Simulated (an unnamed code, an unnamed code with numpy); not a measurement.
# SiC (Moissanite 3C): the band gap under zero-point and thermal motion, part 4 of 6

Aim: by how much do lattice vibrations shift the gap of SiC (Moissanite 3C) at 0 K and on heating?

unnamed code; DFT PBE, scalar-relativistic, plane waves, PAW.

So far, gap on the ground-state mesh (eV): step 2 (run at the given cell) 1.36; step 3 (curvature at the band edges) 1.36; step 6 (frozen phonon, amplitude 0.14626 amu½ Å) 1.12; step 9 (phonons, q mesh 3×3×3) 1.36. Also highest frequency (cm⁻¹): step 9 957.

**11. Displaced supercell, sign 1**

All modes are displaced at once by their r.m.s. amplitudes at 0 K with random signs.

input.yaml reads:

```yaml
crystal:
  lattice:
    - [0.0, 6.537, 6.537]
    - [6.537, 0.0, 6.537]
    - [6.537, 6.537, 0.0]
  atoms:
    - { symbol: Si, position: [0.0019312883, -0.0007716866, -0.0034362144] }
    - { symbol: Si, position: [0.3399928774, -0.0025616816, -0.0034462752] }
    - { symbol: Si, position: [0.6661028226, -0.0007757686, -0.0070940743] }
    - { symbol: Si, position: [0.0046503454, 0.3303510354, -0.0066220562] }
    - { symbol: Si, position: [0.3320160403, 0.3361046128, -0.0014443011] }
    - { symbol: Si, position: [0.662902243, 0.3300440579, 0.0081006793] }
    - { symbol: Si, position: [-0.0020265673, 0.6647962279, 0.0086894828] }
    - { symbol: Si, position: [0.33146521, 0.6679865572, -0.0045450272] }
    - { symbol: Si, position: [0.6586082187, 0.6561049884, 0.0096801842] }
    - { symbol: Si, position: [-0.0013590612, 0.0019500816, 0.3365351328] }
    - { symbol: Si, position: [0.3358371196, 0.0028725531, 0.3322413445] }
    - { symbol: Si, position: [0.6675535255, 0.0020071235, 0.3342547612] }
    - { symbol: Si, position: [-0.0088963128, 0.3340756161, 0.3423000834] }
    - { symbol: Si, position: [0.3311335639, 0.3368811021, 0.3338126229] }
    - { symbol: Si, position: [0.6653312323, 0.3294445503, 0.3380833426] }
    - { symbol: Si, position: [-0.0007365709, 0.6582773805, 0.340325334] }
    - { symbol: Si, position: [0.3208061031, 0.6770958593, 0.3286662522] }
    - { symbol: Si, position: [0.6547036265, 0.6810322575, 0.3300250942] }
    - { symbol: Si, position: [0.0044907885, 0.0041589755, 0.6612420504] }
    - { symbol: Si, position: [0.3352631048, -0.0015450835, 0.6691516362] }
    - { symbol: Si, position: [0.6672160248, 0.0017974631, 0.6634488239] }
    - { symbol: Si, position: [0.0041269637, 0.334680415, 0.6623423192] }
    - { symbol: Si, position: [0.3350653471, 0.3301315336, 0.6632725456] }
    - { symbol: Si, position: [0.6678363748, 0.3326395542, 0.6611803046] }
    - { symbol: Si, position: [-0.0002788358, 0.6635943889, 0.6698482334] }
    - { symbol: Si, position: [0.3429873738, 0.6629079756, 0.672993682] }
    - { symbol: Si, position: [0.6687535696, 0.6631186522, 0.6741663487] }
    - { symbol: C, position: [0.2438145322, 0.2562266655, 0.2466181666] }
    - { symbol: C, position: [0.5844967389, 0.2455944216, 0.2556703798] }
    - { symbol: C, position: [0.9199256646, 0.2482512646, 0.2596522359] }
    - { symbol: C, position: [0.2435056871, 0.5843258721, 0.2507553117] }
    - { symbol: C, position: [0.582245845, 0.57982342, 0.2508254579] }
    - { symbol: C, position: [0.9187896369, 0.5932518585, 0.248054746] }
    - { symbol: C, position: [0.249105551, 0.9295062855, 0.2522729598] }
    - { symbol: C, position: [0.5803234127, 0.9212480849, 0.2516281986] }
    - { symbol: C, position: [0.9308796584, 0.9188995119, 0.2401069905] }
    - { symbol: C, position: [0.2429952952, 0.257399967, 0.5834001518] }
    - { symbol: C, position: [0.5783392694, 0.2490236248, 0.5934420467] }
    - { symbol: C, position: [0.9150367472, 0.2506896611, 0.5811141454] }
    - { symbol: C, position: [0.2562917782, 0.5735714586, 0.5876953196] }
    - { symbol: C, position: [0.5869166897, 0.5880667253, 0.5779462934] }
    - { symbol: C, position: [0.9231172587, 0.5718092247, 0.5869807908] }
    - { symbol: C, position: [0.264515769, 0.9055146151, 0.5840022375] }
    - { symbol: C, position: [0.5955230448, 0.9059729273, 0.5809046997] }
    - { symbol: C, position: [0.9228569505, 0.9057682851, 0.5816397362] }
    - { symbol: C, position: [0.2482045021, 0.2552182237, 0.907947341] }
    - { symbol: C, position: [0.5870363622, 0.2479001289, 0.9032167413] }
    - { symbol: C, position: [0.9208356307, 0.2478587037, 0.9121559961] }
    - { symbol: C, position: [0.2555656674, 0.5883957202, 0.9134952439] }
    - { symbol: C, position: [0.5789089078, 0.5838237588, 0.9148390286] }
    - { symbol: C, position: [0.9090499273, 0.5907025413, 0.9166947144] }
    - { symbol: C, position: [0.2496545431, 0.9278827296, 0.9126547104] }
    - { symbol: C, position: [0.5776061969, 0.9145604442, 0.9153249867] }
    - { symbol: C, position: [0.9184188417, 0.9171346026, 0.9087579461] }
kpoints:
  mp_grid: { grid: [2, 2, 2] }
hamiltonian:
  xc: pbe
scf:
  occupations: { method: gaussian, width: 0.01 }
  n_extra_bands: 13
output:
  stress: true
  eigenvalues: true
  eigenstates:
    kpoints: [[0.0, 0.0, 0.0], [0.0, 0.5, 0.5], [0.5, 0.0, 0.5], [0.5, 0.5, 0.0]]
```

Launch:

```
$ dft run input.yaml --threads 4 --pin off --max-ram 16384MiB --backend cpu --events-out ev --progress --plain --runs-dir out
```

Numbers of over 12 decimals in the logs are rounded to 6 here.

The program printed:

```text
[...]
Crystal: 54 atoms, lattice volume = 558.683 Å³
Basis set: ecut = 420 eV, 10969 PW (Γ)
Bands: 121, of which v1, the nominal top of the filled ones, is band 108 counted from 1 (107 counted from 0)
Symmetry: 1 space group operations
[...]
k-points: 8
[...]
SCF iter   1: F=—  HF=-23950.025375 eV  |F-HF|=—  |Δ(HF+E_count)|=         —  Δρ=1.98e-3  dr2=2.05e-2  ethr=1.77e-3  ⟨swp⟩=7.6  Hψ=4990  notcnv=0
[...]
SCF iter   6: F=-23950.028089 eV  HF=-23950.028089 eV  |F-HF|=7.54e-9  |Δ(HF+E_count)|=   9.23e-8  Δρ=3.76e-6  dr2=8.69e-8  ethr=4.63e-11  ⟨swp⟩=9.0  Hψ=5561  notcnv=0
SCF 1 converged in 6 iterations: F = -23950.028089 eV  dr2 = 8.69e-8
[...]
SCF converged after 6 iterations
Free energy (F): -23950.028089 eV
[...]
Internal energy: -23950.028089 eV  (E = F + TS)
E sigma→0 (E₀):  -23950.028089 eV
Fermi energy:    10.211975 eV
[...]
--- Stress (GPa, compression-positive) ---
        4.418767       0.881687      -0.083095
        0.881687       4.545929      -0.401903
       -0.083095      -0.401903       4.617745
  P = ⅓ Tr σ = 4.5275 GPa (45.275 kbar)
--- Band table (eV; the first three rows and the last of 8) ---
  k-point 0: bands = [... 104 lower, 8.9493, 9.4693, 9.5624, 9.6155, 11.9314, 11.9873, 12.0551, 12.0973, ... 9 higher]
  k-point 1: bands = [... 104 lower, 9.0776, 9.2260, 9.2869, 9.3760, 12.0139, 12.0714, 12.1523, 12.2429, ... 9 higher]
  k-point 2: bands = [... 104 lower, 9.1103, 9.1671, 9.1954, 9.3436, 12.0206, 12.1192, 12.1386, 12.2055, ... 9 higher]
  k-point 7: bands = [... 104 lower, 9.0300, 9.2438, 9.2954, 9.3309, 11.9666, 12.0351, 12.1401, 12.2465, ... 9 higher]
```

Run time: 39 s. Hardware: 4 threads of Arm Neoverse V1, shared host; peak memory 2.1 GiB.

This step gave:

```yaml
free_energy: -23950.0281 eV
pressure: 4.527 GPa
energy_per_atom: -443.5190 eV
```

From the run's Fermi level; bands 1 to 108 are filled. Levels at the listed points:

| k1 | k2 | k3 | band 106 (eV) | band 107 (eV) | band 108 (eV) | band 109 (eV) | band 110 (eV) | band 111 (eV) |
| --- | --- | --- | --- | --- | --- | --- | --- | --- |
| 0 | 0 | 0 | -0.7427 | -0.6496 | -0.5964 | 1.72 | 1.775 | 1.843 |
| 0 | 0.5 | 0.5 | -1.098 | -1.017 | -0.8968 | 0.6054 | 3.09 | 3.146 |
| 0.5 | 0 | 0.5 | -1.098 | -1.007 | -0.9625 | 0.6073 | 3.076 | 3.116 |
| 0.5 | 0.5 | 0 | -1.089 | -0.9814 | -0.9694 | 0.5964 | 3.081 | 3.146 |

The run ends at a pressure of 4.53 GPa.

**12. Thermal line, sign -1**

The mirror configuration, which cancels the odd orders.

input.yaml reads:

```yaml
crystal:
  lattice:
    - [0.0, 6.537, 6.537]
    - [6.537, 0.0, 6.537]
    - [6.537, 6.537, 0.0]
  atoms:
    - { symbol: Si, position: [-0.0019312883, 0.0007716866, 0.0034362144] }
    - { symbol: Si, position: [0.3266737893, 0.0025616816, 0.0034462752] }
    - { symbol: Si, position: [0.6672305107, 0.0007757686, 0.0070940743] }
    - { symbol: Si, position: [-0.0046503454, 0.3363156312, 0.0066220562] }
    - { symbol: Si, position: [0.3346506263, 0.3305620539, 0.0014443011] }
    - { symbol: Si, position: [0.6704310903, 0.3366226087, -0.0081006793] }
    - { symbol: Si, position: [0.0020265673, 0.6685371054, -0.0086894828] }
    - { symbol: Si, position: [0.3352014566, 0.6653467761, 0.0045450272] }
    - { symbol: Si, position: [0.6747251147, 0.6772283449, -0.0096801842] }
    - { symbol: Si, position: [0.0013590612, -0.0019500816, 0.3301315338] }
    - { symbol: Si, position: [0.3308295471, -0.0028725531, 0.3344253221] }
    - { symbol: Si, position: [0.6657798079, -0.0020071235, 0.3324119055] }
    - { symbol: Si, position: [0.0088963128, 0.3325910506, 0.3243665833] }
    - { symbol: Si, position: [0.3355331027, 0.3297855646, 0.3328540437] }
    - { symbol: Si, position: [0.668002101, 0.3372221163, 0.3285833241] }
    - { symbol: Si, position: [0.0007365709, 0.6750559529, 0.3263413327] }
    - { symbol: Si, position: [0.3458605635, 0.656237474, 0.3380004144] }
    - { symbol: Si, position: [0.6786297068, 0.6523010758, 0.3366415725] }
    - { symbol: Si, position: [-0.0044907885, -0.0041589755, 0.6720912829] }
    - { symbol: Si, position: [0.3314035618, 0.0015450835, 0.6641816971] }
    - { symbol: Si, position: [0.6661173086, -0.0017974631, 0.6698845094] }
    - { symbol: Si, position: [-0.0041269637, 0.3319862517, 0.6709910141] }
    - { symbol: Si, position: [0.3316013195, 0.3365351331, 0.6700607877] }
    - { symbol: Si, position: [0.6654969586, 0.3340271125, 0.6721530287] }
    - { symbol: Si, position: [0.0002788358, 0.6697389444, 0.6634850999] }
    - { symbol: Si, position: [0.3236792929, 0.6704253577, 0.6603396514] }
    - { symbol: Si, position: [0.6645797637, 0.6702146811, 0.6591669846] }
    - { symbol: C, position: [0.2561854678, 0.2437733345, 0.2533818334] }
    - { symbol: C, position: [0.5821699277, 0.2544055784, 0.2443296202] }
    - { symbol: C, position: [0.9134076687, 0.2517487354, 0.2403477641] }
    - { symbol: C, position: [0.2564943129, 0.5823407946, 0.2492446883] }
    - { symbol: C, position: [0.5844208217, 0.5868432466, 0.2491745421] }
    - { symbol: C, position: [0.9145436964, 0.5734148082, 0.251945254] }
    - { symbol: C, position: [0.250894449, 0.9038270478, 0.2477270402] }
    - { symbol: C, position: [0.586343254, 0.9120852484, 0.2483718014] }
    - { symbol: C, position: [0.9024536749, 0.9144338214, 0.2598930095] }
    - { symbol: C, position: [0.2570047048, 0.242600033, 0.5832665148] }
    - { symbol: C, position: [0.5883273973, 0.2509763752, 0.5732246199] }
    - { symbol: C, position: [0.9182965862, 0.2493103389, 0.5855525213] }
    - { symbol: C, position: [0.2437082218, 0.593095208, 0.5789713471] }
    - { symbol: C, position: [0.5797499769, 0.5785999413, 0.5887203732] }
    - { symbol: C, position: [0.9102160746, 0.5948574419, 0.5796858759] }
    - { symbol: C, position: [0.235484231, 0.9278187182, 0.5826644292] }
    - { symbol: C, position: [0.5711436219, 0.927360406, 0.5857619669] }
    - { symbol: C, position: [0.9104763829, 0.9275650482, 0.5850269305] }
    - { symbol: C, position: [0.2517954979, 0.2447817763, 0.9253859923] }
    - { symbol: C, position: [0.5796303044, 0.2520998711, 0.9301165921] }
    - { symbol: C, position: [0.9124977027, 0.2521412963, 0.9211773372] }
    - { symbol: C, position: [0.2444343326, 0.5782709464, 0.9198380894] }
    - { symbol: C, position: [0.5877577589, 0.5828429078, 0.9184943047] }
    - { symbol: C, position: [0.924283406, 0.5759641253, 0.9166386189] }
    - { symbol: C, position: [0.2503454569, 0.9054506037, 0.920678623] }
    - { symbol: C, position: [0.5890604697, 0.9187728892, 0.9180083466] }
    - { symbol: C, position: [0.9149144916, 0.9161987307, 0.9245753872] }
kpoints:
  mp_grid: { grid: [2, 2, 2] }
hamiltonian:
  xc: pbe
scf:
  occupations: { method: gaussian, width: 0.01 }
  n_extra_bands: 13
output:
  stress: true
  eigenvalues: true
  eigenstates:
    kpoints: [[0.0, 0.0, 0.0], [0.0, 0.5, 0.5], [0.5, 0.0, 0.5], [0.5, 0.5, 0.0]]
```

The program printed:

```text
[...]
Crystal: 54 atoms, lattice volume = 558.683 Å³
Basis set: ecut = 420 eV, 10969 PW (Γ)
Bands: 121, of which v1, the nominal top of the filled ones, is band 108 counted from 1 (107 counted from 0)
Symmetry: 1 space group operations
[...]
k-points: 8
[...]
k-point 0: bands = [... 104 lower, 8.9536, 9.4700, 9.5527, 9.6382, 11.8512, 12.0332, 12.0906, 12.1159, ... 9 higher]
  k-point 1: bands = [... 104 lower, 9.0288, 9.1791, 9.2061, 9.3463, 12.0378, 12.0581, 12.0841, 12.2064, ... 9 higher]
  k-point 2: bands = [... 104 lower, 9.0842, 9.2187, 9.2473, 9.3427, 12.0559, 12.0762, 12.1193, 12.2355, ... 9 higher]
  k-point 7: bands = [... 104 lower, 9.0762, 9.1536, 9.2035, 9.4043, 11.9888, 12.0149, 12.0946, 12.2216, ... 9 higher]
[key lines of the parts left out:]
SCF converged after 6 iterations
Free energy (F): -23950.003340 eV
Fermi energy:    10.223725 eV
P = ⅓ Tr σ = 4.5207 GPa (45.207 kbar)
```

Wall time 39 s (4 threads); peak memory 2.1 GiB.

Numbers from this step:

```
free energy     : -23950.0033 eV
pressure        : 4.521 GPa
energy per atom : -443.5186 eV
```

The run ends at a pressure of 4.52 GPa.

**13. The gap's renormalisation, supercell 3×3×3**

Each thermal configuration displaces all atoms of the supercell along all modes at once, with r.m.s. amplitudes and random signs, and is paired with its mirror image. A pair's edges are averaged and taken against the cell at rest. The pairs give the spread. Only the first pair of displaced runs is shown.

This step: DFT PBE, scalar-relativistic, plane waves, PAW (unnamed code with numpy post-processing).

This step gave:

```yaml
gap_at_rest: 1.353 eV
modes_left_out: 0
atoms: 54
zero_point_renormalisation: -87.2 meV
froehlich_term_left_out: -82 meV at 0 K: isotropic Froehlich term of the waves longer than the supercell, not in the shifts above
```

Fixed cell; edges from the mean electrostatic potential; means over the degenerate sets; no Froehlich term for waves longer than the supercell. Renormalisation, by row:

| T (K) | pairs of lines | gap shift (meV) | standard error (meV) | valence edge (meV) | conduction edge (meV) | potential energy (meV/atom) | harmonic value (meV/atom) | pressure change (GPa) |
| --- | --- | --- | --- | --- | --- | --- | --- | --- |
| 0 | 4 | -87.2 | 2.9 | 61.4 | -25.8 | 54.54 | 54.48 | 1.2 |
| 300 | 4 | -100.1 | 3.3 | 69.9 | -30.3 | 62.81 | 62.84 | 1.25 |
| 600 | 4 | -142.6 | 4.6 | 98.1 | -44.5 | 89.93 | 90.15 | 1.63 |

Electron-phonon part at fixed cell. The gap by temperature:

| temperature (K) | gap (eV) |
| --- | --- |
| 0 | 1.27 |
| 300 | 1.25 |
| 600 | 1.21 |

**14. Phonons, q mesh 4×4×4**

This step: DFT PBE, scalar-relativistic, plane waves, PAW (unnamed code).

System of this step: SiC (Moissanite 3C). Symmetry: F-43m, No. 216, cubic system. The conventional cell has a = 4.358 Å, b = 4.358 Å, c = 4.358 Å, α = 90.00°, β = 90.00°, γ = 90.00°. Nearest to Si lie 4 C at 1.89 Å. Nearest to C lie 4 Si at 1.89 Å. Farther neighbours are not listed.

input.yaml reads:

```yaml
crystal:
  lattice:
    - [0.0, 2.179, 2.179]
    - [2.179, 0.0, 2.179]
    - [2.179, 2.179, 0.0]
  atoms:
    - { symbol: Si, position: [0.0, 0.0, 0.0] }
    - { symbol: C, position: [0.75, 0.75, 0.75] }
kpoints:
  mp_grid: { grid: [12, 12, 12] }
hamiltonian:
  xc: pbe
scf:
  occupations: { method: fixed }
output:
  eigenvalues: true
phonons:
  method: dfpt
  qmesh: [4, 4, 4]
  temperatures: { t_max: 1000, t_step: 50 }
  qpath:
    path:
      - [[0.0, 0.0, 0.0], [-0.5, -0.5, 0.0], [-0.375, -0.375, 0.25]]
      - [[-0.375, 0.0, 0.375], [0.0, 0.0, 0.0], [0.0, 0.0, 0.5], [-0.5, -0.25, 0.25], [-0.5, -0.5, 0.0]]
    npoints: 10
```

The program printed:

```text
[...]
Crystal: 2 atoms, lattice volume = 20.692 Å³
Basis set: ecut = 420 eV, 411 PW (Γ), exchange–correlation on 48×48×48 points (8 copies of the dense FFT grid, shifted against one another)
Bands: 8, of which v1, the nominal top of the filled ones, is band 4 counted from 1 (3 counted from 0)
Symmetry: 24 space group operations
k-points: 72 of 1728 (time reversal used)
[...]
optical modes at Γ + LO–TO along q̂ = [0.0000, 1.0000, 0.0000]:
      ω (cm⁻¹)  modes    IR ((D/Å)²/amu)
        787.98      2            40.3871
        959.26      1            20.1935
  optical modes at Γ + LO–TO along q̂ = [0.0000, 0.0000, 1.0000]:
      ω (cm⁻¹)  modes    IR ((D/Å)²/amu)
        787.98      2            40.3871
        959.26      1            20.1935
--- Phonons (arbitrary-q DFPT): 8 irreducible q on the 4×4×4 mesh ---
[...]
interpolated dispersion: 63 rows × 6 modes
[...]
[key lines of the parts left out:]
SCF converged after 7 iterations
Free energy (F): -887.157116 eV
Fermi energy:    9.479456 eV
```

Elapsed: 56 s, on 4 threads; peak memory 0.93 GiB.

LO-TO term included. Phonon branches along the path, in cm⁻¹:

| point | branch 1 | branch 2 | branch 3 | branch 4 | branch 5 | branch 6 |
| --- | --- | --- | --- | --- | --- | --- |
| Γ | 0 | 0 | 0 | 788 | 788 | 959 |
| halfway | 273 | 273 | 399 | 772 | 772 | 915 |
| X | 361 | 361 | 630 | 757 | 757 | 818 |
| halfway | 358 | 390 | 610 | 752 | 756 | 829 |
| U | 349 | 439 | 564 | 748 | 752 | 849 |
| jump to K | 349 | 439 | 564 | 748 | 752 | 849 |
| halfway | 228 | 318 | 416 | 766 | 785 | 891 |
| Γ | 0 | 0 | 0 | 788 | 788 | 959 |
| halfway | 195 | 195 | 402 | 774 | 774 | 911 |
| L | 258 | 258 | 609 | 762 | 762 | 827 |
| halfway | 324 | 386 | 556 | 756 | 761 | 849 |
| W | 396 | 456 | 534 | 733 | 768 | 848 |
| halfway | 378 | 398 | 593 | 743 | 763 | 835 |
| X | 361 | 361 | 630 | 757 | 757 | 818 |

The phonon branches as a text plot (rows in cm⁻¹):

```
    939 |******                   **********
    899 |      **               **          **
    859 |        ***     *******              **     ********
    819 |           *****                       *****        ****
    779 |***********        ***********************************
    739 |           ************                     ************
    699 |
    660 |
    620 |           ****                         **           ***
    580 |         **    ***                    **  ***      **
    540 |        *         *                  *       ******
    500 |                   ***
    460 |       *          *   *             *           ***
    420 |               *** *** *           *          **   **
    380 |      *     ***       *                      * *********
    340 |    **  ****  *****     *         *         ***
    300 |       *           *** * **               ***
    260 |   *  *               * *        *    *****
    220 |    **                 * **         **
    180 |  **                    *  *    * **
    140 |  *                      ***     *
    100 | *                         **  **
     60 | *                          *  *
     20 |*                            **
         Γ           X  U|K            Γ         L        W     X
```

On this path the spectrum ends at 959 cm⁻¹ (at Γ). No branch goes imaginary on this path.

(Part 4 of 6 ends here.)

[Launcher and loader lines and one remark on files are left out of these logs.]

[Logs are printed without paths, hosts, clocks, repeated set-up lines and the standing remarks that a program may print on its own settings, such as how far it seeks lower states.]

[Hosts, paths, dates, database ids (printed as entryN), source tags and the programs' standing remarks are cut or masked in the printed files.]
